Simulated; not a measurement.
**The vacancy V_Be in Be2C (Fm-3m) at charge +1**

One charge state (+1) of a vacancy in Be2C (Fm-3m), run in a cell of 81 host atoms with 1 Be taken out.

Method: plane-wave PAW DFT, PBEsol and PBE0; relaxation and single points of a defect supercell at fixed charge in a uniform background.

In doubt: warnings of the run leave room for a lower electronic state, so energies may not be the lowest and differences between runs may mislead.

## Step 1: Starting point

The cell holds 80 atoms: 53 Be and 27 C. Cell: a = 9.134 Å, b = 9.134 Å, c = 9.134 Å, α = 60.0°, β = 60.0°, γ = 60.0°. It derives from Be2C (space group Fm-3m). Nearest the centre at fractional (0.417, 0.417, 0.417): C44 at 1.86 Å, C50 at 1.86 Å, C68 at 1.86 Å, C41 at 1.86 Å, Be37 at 2.15 Å, Be31 at 2.15 Å, Be13 at 2.15 Å, Be10 at 2.15 Å. The cell carries charge +1.

As a file:

```xyz
80
Lattice="0.0000 6.4587 6.4587 6.4587 0.0000 6.4587 6.4587 6.4587 0.0000" Properties=species:S:1:pos:R:3 pbc="T T T"
Be    3.2293    3.2293    3.2293
Be    1.0764    1.0764    1.0764
C     0.0000    0.0000    0.0000
Be    5.3822    5.3822    3.2293
Be    3.2293    3.2293    1.0764
C     2.1529    2.1529    0.0000
Be    7.5351    7.5351    3.2293
Be    5.3822    5.3822    1.0764
C     4.3058    4.3058    0.0000
Be    5.3822    3.2293    5.3822
Be    3.2293    1.0764    3.2293
C     2.1529    0.0000    2.1529
Be    7.5351    5.3822    5.3822
Be    5.3823    3.2293    3.2293
C     4.3057    2.1529    2.1529
Be    9.6880    7.5351    5.3822
Be    7.5351    5.3822    3.2293
C     6.4587    4.3058    2.1529
Be    7.5351    3.2293    7.5351
Be    5.3822    1.0764    5.3822
C     4.3058    0.0000    4.3058
Be    9.6880    5.3822    7.5351
Be    7.5351    3.2293    5.3822
C     6.4587    2.1529    4.3058
Be   11.8409    7.5351    7.5351
Be    9.6880    5.3822    5.3822
C     8.6116    4.3058    4.3058
Be    3.2293    5.3822    5.3822
Be    1.0764    3.2293    3.2293
C     0.0000    2.1529    2.1529
Be    5.3822    7.5351    5.3822
Be    3.2293    5.3823    3.2293
C     2.1529    4.3057    2.1529
Be    7.5351    9.6880    5.3822
Be    5.3822    7.5351    3.2293
C     4.3058    6.4587    2.1529
Be    5.3822    5.3822    7.5351
Be    3.2293    3.2293    5.3823
C     2.1529    2.1529    4.3057
Be    7.5351    7.5351    7.5351
C     4.3057    4.3057    4.3057
Be    9.6880    9.6880    7.5351
Be    7.5351    7.5351    5.3823
C     6.4587    6.4587    4.3057
Be    7.5351    5.3822    9.6880
Be    5.3822    3.2293    7.5351
C     4.3058    2.1529    6.4587
Be    9.6880    7.5351    9.6880
Be    7.5351    5.3823    7.5351
C     6.4587    4.3057    6.4587
Be   11.8409    9.6880    9.6880
Be    9.6880    7.5351    7.5351
C     8.6116    6.4587    6.4587
Be    3.2293    7.5351    7.5351
Be    1.0764    5.3822    5.3822
C     0.0000    4.3058    4.3058
Be    5.3822    9.6880    7.5351
Be    3.2293    7.5351    5.3822
C     2.1529    6.4587    4.3058
Be    7.5351   11.8409    7.5351
Be    5.3822    9.6880    5.3822
C     4.3058    8.6116    4.3058
Be    5.3822    7.5351    9.6880
Be    3.2293    5.3822    7.5351
C     2.1529    4.3058    6.4587
Be    7.5351    9.6880    9.6880
Be    5.3823    7.5351    7.5351
C     4.3057    6.4587    6.4587
Be    9.6880   11.8409    9.6880
Be    7.5351    9.6880    7.5351
C     6.4587    8.6116    6.4587
Be    7.5351    7.5351   11.8409
Be    5.3822    5.3822    9.6880
C     4.3058    4.3058    8.6116
Be    9.6880    9.6880   11.8409
Be    7.5351    7.5351    9.6880
C     6.4587    6.4587    8.6116
Be   11.8409   11.8409   11.8409
Be    9.6880    9.6880    9.6880
C     8.6116    8.6116    8.6116
```

The host's dielectric constants go in as inputs: 6.97 for the electrons alone, 14.34 with the ions, computed on the host (DFPT, PBEsol).

The cell's shortest repeat is 9.1 Å.

The total moment is held at 1 μB.

## Step 2: Geometry, PBEsol

Each atom starts 0.08 Å or so off its site in a random direction: a symmetric start keeps its symmetry, and would miss off-centre moves and Jahn–Teller distortions. Forces are taken at the zone centre alone. The cell holds 1 electron fewer than the neutral one, with a uniform background that keeps it neutral on the whole. The electron count is odd, so at least one spin is unpaired; this run locks the moment at 1 μB.

A first try with fixed occupations did not converge (160 cycles in all, 4.5 s). This run has a Fermi–Dirac width of 0.01 eV.

The input, qp1_M1.relax_smeared/input.yaml:

```yaml
crystal:
  lattice:
    - [0.0, 2.15289159, 2.15289159]
    - [2.15289159, 0.0, 2.15289159]
    - [2.15289159, 2.15289159, 0.0]
  atoms:
    - { symbol: Be, position: [0.75, 0.75, 0.75] }
    - { symbol: Be, position: [0.25, 0.25, 0.25] }
    - { symbol: C, position: [0.0, 0.0, 0.0] }
  supercell: [3, 3, 3]
  defects: [{ vacancy: 40 }]
total_charge: 1
basis:
  ecutwfc: 420
  xc_grid: 2
hamiltonian:
  xc: pbesol
kpoints:
  mp_grid: { grid: [1, 1, 1] }
magnetization:
  spin_polarized: true
  initial_magnetization: 1
  spin_locking: { lock_magnetization: hard }
scf:
  occupations: { method: fermi_dirac, width: 0.01 }
  max_iter: 60
output:
  forces: true
  charged_corrections:
    epsilon: 6.97
    static_epsilon: 14.34
    defect_position: [0.416667, 0.416667, 0.416667]
relax:
  f_tol: 0.02
  max_steps: 60
  random_displacement: { amplitude: 0.08, seed: 3238 }
checkpoint:
  write: "../qp1_M1.relax_smeared.run"
  compress: false
  write_wavefunctions: true
  write_every: 100000
```

Started as:

```console
> dft run input.yaml --threads 32 --pin off --max-ram 131891MiB --backend cuda --events-out ev --progress --plain --runs-dir out
```

Numbers of over 12 decimals in the logs are rounded to 6 here.

The program printed:

```text
[... repeated set-up lines and file paths are left out, and long positions are rounded to six places ...]
Engine: dft, aarch64-unknown-linux-gnu
Pseudopotentials: kind: paw
Pseudopotential: Be, paw, valence charge 2, recommended cutoff 420 eV (normal), Be.paw
Pseudopotential: C, paw, valence charge 4, recommended cutoff 420 eV (normal), C.paw
Functional definition: PBEsol
  exchange = pbesol_x
  correlation = pbesol_c
device memory: the entry about to start is reckoned to put 4.2 GiB on a device that reports 182.5 GiB free
GPU FFT provider: cuFFT
GPU libraries: cuBLAS 13.8.1, cuFFT 12.4.0, cuSOLVER 12.3.2
GPU matrix products: emulated (plane waves: as basis.precision tells), large ones in fixed point in workspaces of 1.00 GiB
Crystal: 80 atoms, lattice volume = 538.841 Å³
Basis set: ecut = 420 eV, 10489 PW (Γ), exchange–correlation on 128×128×128 points (8 copies of the dense FFT grid, shifted against one another)
Bands: 187, of which v1, the nominal top of the filled ones, is band 107 counted from 1 (106 counted from 0)
Symmetry: 1 space group operations
k-points: 1
Non-local potential: Be, projectors of the file, l = 0: 2, l = 1: 2, l = 2: 1
Non-local potential: C, projectors of the file, l = 0: 2, l = 1: 2, l = 2: 1
PAW form: soft (Blöchl's): semilocal exchange-correlation on the pseudo side does not see the compensation charge
PAW frozen core: Be, regenerated for the run's functional, and the local potential with it (the file was generated under x = pbe(κ = 0.804, μ = 0.219515), c = pbe(β = 0.066725))
PAW frozen core: C, regenerated for the run's functional, and the local potential with it (the file was generated under x = pbe(κ = 0.804, μ = 0.219515), c = pbe(β = 0.066725))
PAW one-centre angular grid: Be, 110 points (default); XC on 64 Gauss nodes
PAW one-centre angular grid: C, 110 points (default); XC on 64 Gauss nodes
Initial density: superposition of atomic densities (chi_scale 0.1, normalization cell, long waves kept (reshape's long-wave potential 0.04 eV rms))
Starting moments: Σ|m| = 1 μB on 80 of 80 sites
Initial wavefunctions: pseudopotential atomic-orbital guess
GPU buffer pool allocated for 262144 grid points (all kernels)
GPU transforms: local potential and band sums: pruned to the plane-wave sphere, on 64×64×64
Functional: x = pbesol(κ = 0.804, μ = 0.123457), c = pbesol(β = 0.046)
SCF iter   1: F=—  HF=-11487.658979 eV  |Δ(HF+E_count)|=         —  Δρ=5.44e-2 (↑5.44e-2 ↓5.27e-2)  dr2=8.14e1  dr2_m=4.05e-2  M=1.000 μB ∫|m|=1.001 μB  Hψ=1796
preconditioner: auto → Resta (q_TF=auto, 2.337 Å⁻¹)  ε∞=4.0  [insulator: Δε(μ)=0.078 eV  Ē_g=13.509 eV  σ=0.010 eV  W_gap=0.96  n_scr=112 (ndim 8)  ℏωp=23.3 eV  f_vac=0.000  D(μ)=4.03/eV (n_scr^D=14)  ε∞_Penn≈4.0]
spin=Collinear: Resta preconditioning applied to the charge; magnetization (m = ρ↑ − ρ↓) channel mixes plain (no charge-response kernel on spin).
SCF iter   2: F=—  HF=-11470.690250 eV  |Δ(HF+E_count)|=    1.70e1  Δρ=3.08e-2 (↑3.08e-2 ↓2.95e-2)  dr2=2.62e1  dr2_m=1.27e-2  M=1.000 μB ∫|m|=1.010 μB  Hψ=642
SCF iter   3: F=—  HF=-11463.231942 eV  |Δ(HF+E_count)|=    7.46e0  Δρ=1.05e-2 (↑9.89e-3 ↓1.05e-2)  dr2=2.85e0  dr2_m=1.11e-2  M=1.000 μB ∫|m|=1.080 μB  Hψ=456
SCF iter   4: F=—  HF=-11462.838878 eV  |Δ(HF+E_count)|=   3.93e-1  Δρ=5.21e-3 (↑5.10e-3 ↓5.21e-3)  dr2=6.08e-1  dr2_m=1.32e-3  M=1.000 μB ∫|m|=1.097 μB  Hψ=435
SCF iter   5: F=—  HF=-11462.751132 eV  |Δ(HF+E_count)|=   8.77e-2  Δρ=1.42e-3 (↑1.40e-3 ↓1.42e-3)  dr2=6.13e-2  dr2_m=2.00e-4  M=1.000 μB ∫|m|=1.136 μB  Hψ=230
SCF iter   6: F=—  HF=-11462.745724 eV  |Δ(HF+E_count)|=   5.41e-3  Δρ=5.19e-4 (↑4.44e-4 ↓5.19e-4)  dr2=6.32e-3  dr2_m=1.14e-4  M=1.000 μB ∫|m|=1.151 μB  Hψ=405
SCF iter   7: F=—  HF=-11462.746226 eV  |Δ(HF+E_count)|=   5.02e-4  Δρ=1.63e-4 (↑1.63e-4 ↓1.63e-4)  dr2=6.51e-4  dr2_m=8.96e-6  M=1.000 μB ∫|m|=1.155 μB  Hψ=402
SCF iter   8: F=—  HF=-11462.746234 eV  |Δ(HF+E_count)|=   8.14e-6  Δρ=6.30e-5 (↑4.76e-5 ↓6.30e-5)  dr2=6.37e-5  dr2_m=3.78e-6  M=1.000 μB ∫|m|=1.157 μB  Hψ=395
SCF iter   9: F=—  HF=-11462.746237 eV  |Δ(HF+E_count)|=   3.66e-6  Δρ=3.03e-5 (↑1.56e-5 ↓3.03e-5)  dr2=6.46e-6  dr2_m=1.40e-6  M=1.000 μB ∫|m|=1.157 μB  Hψ=810
SCF iter  10: F=—  HF=-11462.746239 eV  |Δ(HF+E_count)|=   1.62e-6  Δρ=1.14e-5 (↑9.02e-6 ↓1.14e-5)  dr2=1.41e-6  dr2_m=2.86e-7  M=1.000 μB ∫|m|=1.157 μB  Hψ=768
SCF iter  11: F=—  HF=-11462.746239 eV  |Δ(HF+E_count)|=   2.34e-7  Δρ=5.76e-6 (↑4.74e-6 ↓5.76e-6)  dr2=2.22e-7  dr2_m=1.05e-7  M=1.000 μB ∫|m|=1.157 μB  Hψ=603
SCF iter  12: F=—  HF=-11462.746239 eV  |Δ(HF+E_count)|=   1.36e-7  Δρ=3.99e-6 (↑3.25e-6 ↓3.99e-6)  dr2=5.10e-8  dr2_m=5.85e-8  M=1.000 μB ∫|m|=1.157 μB  Hψ=595
SCF iter  13: F=—  HF=-11462.746240 eV  |Δ(HF+E_count)|=   1.27e-7  Δρ=4.04e-6 (↑3.96e-6 ↓4.04e-6)  dr2=2.69e-8  dr2_m=7.58e-8  M=1.000 μB ∫|m|=1.156 μB  Hψ=594
SCF iter  14: F=—  HF=-11462.746240 eV  |Δ(HF+E_count)|=   2.44e-7  Δρ=5.19e-6 (↑5.19e-6 ↓5.14e-6)  dr2=6.72e-9  dr2_m=1.31e-7  M=1.000 μB ∫|m|=1.156 μB  Hψ=595
SCF iter  15: F=-11462.746242 eV  HF=-11462.746241 eV  |Δ(HF+E_count)|=   1.58e-6  Δρ=1.08e-5 (↑1.08e-5 ↓9.31e-6)  dr2=5.91e-8  dr2_m=4.95e-7  M=1.000 μB ∫|m|=1.154 μB  Hψ=690  recentre
SCF iter  16: F=-11462.746242 eV  HF=-11462.746242 eV  |Δ(HF+E_count)|=   2.03e-7  Δρ=1.09e-5 (↑1.00e-5 ↓1.09e-5)  dr2=2.34e-8  dr2_m=5.37e-7  M=1.000 μB ∫|m|=1.153 μB  Hψ=572
SCF iter  17: F=-11462.746250 eV  HF=-11462.746248 eV  |Δ(HF+E_count)|=   6.62e-6  Δρ=2.10e-5 (↑2.10e-5 ↓1.99e-5)  dr2=4.00e-8  dr2_m=2.06e-6  M=1.000 μB ∫|m|=1.150 μB  Hψ=792
SCF iter  18: F=-11462.746284 eV  HF=-11462.746275 eV  |Δ(HF+E_count)|=   2.70e-5  Δρ=4.17e-5 (↑4.17e-5 ↓4.06e-5)  dr2=8.59e-8  dr2_m=8.33e-6  M=1.000 μB ∫|m|=1.149 μB  Hψ=900
SCF iter  19: F=-11462.746416 eV  HF=-11462.746384 eV  |Δ(HF+E_count)|=   1.09e-4  Δρ=8.41e-5 (↑8.41e-5 ↓8.15e-5)  dr2=1.76e-6  dr2_m=3.32e-5  M=1.000 μB ∫|m|=1.167 μB  Hψ=974
SCF iter  20: F=-11462.746904 eV  HF=-11462.746801 eV  |Δ(HF+E_count)|=   4.17e-4  Δρ=1.61e-4 (↑1.61e-4 ↓1.57e-4)  dr2=2.41e-5  dr2_m=1.15e-4  M=1.000 μB ∫|m|=1.245 μB  Hψ=1010
SCF iter  21: F=-11462.747966 eV  HF=-11462.748050 eV  |Δ(HF+E_count)|=   1.25e-3  Δρ=2.78e-4 (↑2.78e-4 ↓2.70e-4)  dr2=4.66e-4  dr2_m=2.03e-4  M=1.000 μB ∫|m|=1.437 μB  Hψ=1225
SCF iter  22: F=-11462.748227 eV  HF=-11462.748790 eV  |Δ(HF+E_count)|=   7.40e-4  Δρ=2.74e-4 (↑2.63e-4 ↓2.74e-4)  dr2=9.41e-4  dr2_m=1.13e-5  M=1.000 μB ∫|m|=1.636 μB  Hψ=1228
SCF iter  23: F=-11462.747005 eV  HF=-11462.746899 eV  |Δ(HF+E_count)|=   1.89e-3  Δρ=1.59e-4 (↑1.52e-4 ↓1.59e-4)  dr2=1.54e-5  dr2_m=1.16e-4  M=1.000 μB ∫|m|=1.261 μB  Hψ=1290  recentre
[...]
[... the SCF cycles and remarks between the steps are left out from here to the last step ...]
relax step   2: F+E_penalty+E_count = -11465.92448032 eV  Δ(F+E_penalty+E_count) = -3.176e0 eV  max|allowed force component| = 1.245e0 eV/Å  Δτ_max = 0.1116 Å  (11 SCF iters, dr2 threshold 1.00e-4 eV, accepted)
relax step   3: F+E_penalty+E_count = -11467.35737216 eV  Δ(F+E_penalty+E_count) = -1.433e0 eV  max|allowed force component| = 4.794e-1 eV/Å  Δτ_max = 0.2000 Å  (8 SCF iters, dr2 threshold 9.69e-5 eV, accepted)
relax step   4: F+E_penalty+E_count = -11467.44117873 eV  Δ(F+E_penalty+E_count) = -8.381e-2 eV  max|allowed force component| = 1.448e-1 eV/Å  Δτ_max = 0.1310 Å  (43 SCF iters, dr2 threshold 3.41e-5 eV, accepted)
relax step   5: F+E_penalty+E_count = -11467.45220994 eV  Δ(F+E_penalty+E_count) = -1.103e-2 eV  max|allowed force component| = 7.522e-2 eV/Å  Δτ_max = 0.0252 Å  (19 SCF iters, accepted)
relax step   6: F+E_penalty+E_count = -11467.46342923 eV  Δ(F+E_penalty+E_count) = -1.122e-2 eV  max|allowed force component| = 1.272e-1 eV/Å  Δτ_max = 0.0458 Å  (12 SCF iters, accepted)
relax step   7: F+E_penalty+E_count = -11467.47047757 eV  Δ(F+E_penalty+E_count) = -7.048e-3 eV  max|allowed force component| = 6.124e-2 eV/Å  Δτ_max = 0.0218 Å  (8 SCF iters, accepted)
relax step   8: F+E_penalty+E_count = -11467.46973822 eV  Δ(F+E_penalty+E_count) = +7.394e-4 eV  max|allowed force component| = 9.131e-2 eV/Å  Δτ_max = 0.0178 Å  (9 SCF iters, rejected (line search))
relax step   9: F+E_penalty+E_count = -11467.47327648 eV  Δ(F+E_penalty+E_count) = -2.799e-3 eV  max|allowed force component| = 1.204e-2 eV/Å  Δτ_max = 0.0054 Å  (8 SCF iters, accepted)
relax step  10: F+E_penalty+E_count = -11467.47333611 eV  Δ(F+E_penalty+E_count) = -5.963e-5 eV  max|allowed force component| = 4.680e-3 eV/Å  Δτ_max = 0.0011 Å  (7 SCF iters, accepted)
relax step  11: F+E_penalty+E_count = -11467.47335922 eV  Δ(F+E_penalty+E_count) = -2.311e-5 eV  max|allowed force component| = 3.008e-3 eV/Å  Δτ_max = 0.0004 Å  (6 SCF iters, accepted)
relax step  12: F+E_penalty+E_count = -11467.47336940 eV  Δ(F+E_penalty+E_count) = -1.018e-5 eV  max|allowed force component| = 1.926e-3 eV/Å  Δτ_max = 0.0003 Å  (6 SCF iters, accepted)
relax step  13: F+E_penalty+E_count = -11467.47338655 eV  Δ(F+E_penalty+E_count) = -1.715e-5 eV  max|allowed force component| = 2.257e-3 eV/Å  Δτ_max = 0.0008 Å  (7 SCF iters, accepted)
SCF iter   1: F=—  HF=-11467.473517 eV  |Δ(HF+E_count)|=         —  Δρ=1.17e-4 (↑1.17e-4 ↓4.51e-5)  dr2=7.41e-5  dr2_m=1.32e-5  M=1.000 μB ∫|m|=1.160 μB  Hψ=834
SCF iter   2: F=—  HF=-11467.473401 eV  |Δ(HF+E_count)|=   1.16e-4  Δρ=8.19e-5 (↑8.19e-5 ↓3.06e-5)  dr2=3.45e-5  dr2_m=7.01e-6  M=1.000 μB ∫|m|=1.160 μB  Hψ=432
SCF iter   3: F=—  HF=-11467.473395 eV  |Δ(HF+E_count)|=   6.07e-6  Δρ=7.84e-6 (↑7.84e-6 ↓5.05e-6)  dr2=4.99e-7  dr2_m=1.36e-7  M=1.000 μB ∫|m|=1.160 μB  Hψ=440
iter 4 did not close the SCF: its close was put off for a magnetic moment that had not settled (scf_convergence_deferred on its scf_iter line)
SCF iter   4: F=-11467.473395 eV  HF=-11467.473395 eV  |Δ(HF+E_count)|=   4.44e-9  Δρ=2.55e-6 (↑2.06e-6 ↓2.55e-6)  dr2=1.48e-8  dr2_m=2.20e-8  M=1.000 μB ∫|m|=1.160 μB  Hψ=808
iter 5 did not close the SCF: its close was put off for a magnetic moment that had not settled (scf_convergence_deferred on its scf_iter line)
SCF iter   5: F=-11467.473395 eV  HF=-11467.473395 eV  |Δ(HF+E_count)|=   3.01e-8  Δρ=8.17e-7 (↑8.17e-7 ↓5.83e-7)  dr2=3.38e-9  dr2_m=1.94e-9  M=1.000 μB ∫|m|=1.160 μB  Hψ=826
iter 6 did not close the SCF: its close was put off for a magnetic moment that had not settled (scf_convergence_deferred on its scf_iter line)
SCF iter   6: F=-11467.473395 eV  HF=-11467.473395 eV  |Δ(HF+E_count)|=   2.10e-9  Δρ=3.77e-7 (↑3.77e-7 ↓1.85e-7)  dr2=7.78e-10  dr2_m=2.70e-10  M=1.000 μB ∫|m|=1.160 μB  Hψ=823
SCF iter   7: F=-11467.473395 eV  HF=-11467.473395 eV  |Δ(HF+E_count)|=  2.46e-10  Δρ=1.30e-7 (↑1.30e-7 ↓6.86e-8)  dr2=5.63e-11  dr2_m=2.90e-11  M=1.000 μB ∫|m|=1.160 μB  Hψ=796
SCF 14 converged in 7 iterations: F = -11467.473395 eV  dr2 = 5.63e-11
relax step  14: F+E_penalty+E_count = -11467.47339473 eV  Δ(F+E_penalty+E_count) = -8.181e-6 eV  max|allowed force component| = 2.380e-3 eV/Å  Δτ_max = 0.0007 Å  (7 SCF iters, accepted)
NSCF: frozen V_eff on 1 k-points
the band table was solved once a step of the walk had ended and its energy, with any forces and stress, was formed, with the checks that follow a solve (2093 applications of the Hamiltonian). They found nothing against the state; [...]
SCF converged after 7 iterations
Stability checked in part: among states of this total moment the steps that led to this state did not find it unstable. No probe was made; neither looks for a lower state of another moment (fixed_total_moment; see scf.lower_state_search)
Magnetization: 1.0000 μB (107.0000 up, 106.0000 down)
Absolute magnetization: 1.1620 μB (∫|ρ↑−ρ↓|, with the PAW one-centre terms)
Spin contamination: 0.0005 ħ² per cell (⟨S²⟩ above its minimum at these occupations)
Per-site moments (μB) at R_I (Å): [(0.000630056, 0.735627), (-3.739612373324521e-5, 0.766361), (0.023844, 0.767887), [... 6 left out ...]
Free energy (F): -11467.473395 eV
Harris-Foulkes:  -11467.473395 eV  (|F-HF|=1.82e-12)
Internal energy: -11467.470838 eV  (E = F + TS)
E sigma→0 (E₀):  -11467.472116 eV
Entropy (-TS):   -0.002557 eV (-0.032 meV/atom)
Fermi energy:    9.669530 (↑ 9.665345, ↓ 9.674287) eV
--- Per-component energies (eV) ---
  E_band       = 671.940369
  E_kinetic    = 3648.095570
  E_local      = -2400.799582  (includes V_loc(G=0)·N_el)
  E_nonlocal   = 943.391713
  E_hartree    = 747.783374
  E_xc         = -2367.668923
  E_vxc        = -2756.995471  (∫ρ·V_xc dr)
  E_paw        = -5608.988012  (= ΣΔE_a)
  E_vpaw       = -257.318806  (= ΣTr[D̂ρ^β])
  E_aug_tail   = 0.000197  (compensation charges beyond the density's cutoff)
  E_ewald      = -6430.360050
  E_core_change = 1.074874  (= ΣΔE_core)
  E_smearing   = -0.002557  (= −TS)
  E_closure    = 0.000000  (closes the sum)
  E_deformation_potential = 19.679733  (in the stress; not in F)
  Σ components = -11467.473395   (vs F -11467.473395, Δ=0.00e0)
--- Forces (eV/Å), atoms counted from 1 ---
  atom   1  Be     0.00057402     0.00052170     0.00057390
  atom   2  Be     0.00023340    -0.00019898     0.00003608
  [... 1 atom left out ...]
  atom   4  Be    -0.00057067     0.00003050     0.00124380
  [... 2 atoms left out ...]
  [... 74 more lines of this table ...]
  max |Σ_I F_I| component: 3.78e-6 eV/Å
--- Charged-cell corrections in eV (Makov–Payne, q = +1.000 e, ε = 14.340) ---
  F (periodic)     = -11467.473395  (uncorrected; the corrections below are reported, never added to it)
  E_corr1          = +0.178207  (monopole, q²α_M/2εL)
  F Makov-Payne    = -11467.295187  (F + E_corr1; no measured alignment; for a localised charge, not one spread in a band: unchecked)
  no potential alignment in this run, which stands beside a crystal: run the host's input off dft write-host-input, and read the two finished runs by dft place-levels (neither reads a slab, a wire or a sheet, whose cell leaves a vacuum)
--- Band table (eV) ---
  k-point 0 ↑: bands = ["-5.5011", "-3.9027", "-3.8660", "-3.8618", "-3.8560", "-3.7598", "-3.7539", "-3.7521", "-3.6187", "-3.3043", [... rest cut ...]
  k-point 0 ↓: bands = ["-5.4722", "-3.8699", "-3.8329", "-3.8288", "-3.8229", "-3.7277", "-3.7233", "-3.7200", "-3.5873", "-3.2700", [... rest cut ...]
--- Relaxed structure (14 steps of the walk, 13 accepted, 0 SCFs on fresh bases) ---
  F+E_penalty+E_count = -11467.47339473 eV   max|allowed force component| = 2.380e-3 eV/Å
  atoms:
    - { symbol: Be, position: [0.250041, 0.248134, 0.248929] }
    - { symbol: Be, position: [0.082176, 0.083671, 0.084906] }
    [... 1 atom left out ...]
    - { symbol: Be, position: [0.262084, 0.261384, 0.570943] }
    [... 2 atoms left out ...]
  [... 74 more lines of this table ...]
```

The job ended after 10 s (1 × NVIDIA GB200 with 32 threads of Arm Neoverse V2, shared host; peak memory 1.2 GiB).

Step by step:

```tsv
step	energy less that of the first step (eV)	largest force component (eV/Å)
1	0.0000	2.3712
2	-3.1759	1.2450
3	-4.6088	0.4794
4	-4.6926	0.1448
5	-4.7036	0.0752
6	-4.7149	0.1272
7	-4.7219	0.0612
8	-4.7212	0.0913
9	-4.7247	0.0120
10	-4.7248	0.0047
11	-4.7248	0.0030
12	-4.7248	0.0019
13	-4.7248	0.0023
14	-4.7248	0.0024
```

Relaxation step 8 was tried and not accepted.

The atoms that moved most (Å, from the sites as typed, ahead of the random displacement, the mean shift of all atoms taken out):

```tsv
atom	dx	dy	dz	length
Be13	-0.196	-0.001	0.000	0.196
Be31	-0.008	-0.164	0.001	0.165
Be37	-0.008	0.000	-0.161	0.162
Be4	-0.008	-0.002	0.158	0.158
Be10	-0.008	0.154	-0.002	0.155
Be28	0.128	-0.001	-0.001	0.128
C44	0.060	0.059	-0.059	0.103
C50	0.060	-0.059	0.059	0.103
```

The largest force component ends at 0.0024 eV/Å, within the tolerance of 0.02 eV/Å. The energy fell by 4.72 eV, counted from the randomly displaced start.

Neighbours of the ideal centre at the end:

```tsv
atom	distance (Å)
Be13	1.959
C68	1.961
C50	1.964
C41	1.967
C44	1.972
Be37	1.985
Be31	1.989
Be10	1.998
Be4	2.001
Be28	2.023
```

[end of part 1 of 2]

[Logs are printed without paths, hosts, clocks, repeated set-up lines and the standing remarks that a program may print on its own settings, such as how far it seeks lower states.]

[Hosts, paths, dates, database ids (printed as entryN), source tags and the programs' standing remarks are cut or masked in the printed files.]

[A defect's name tells the site on which it was built; relaxed atoms can leave that site.]

[For some hosts the program warned that the k-mesh of the response run may be too coarse for force constants and the static dielectric constant; such warnings are not shown here.]
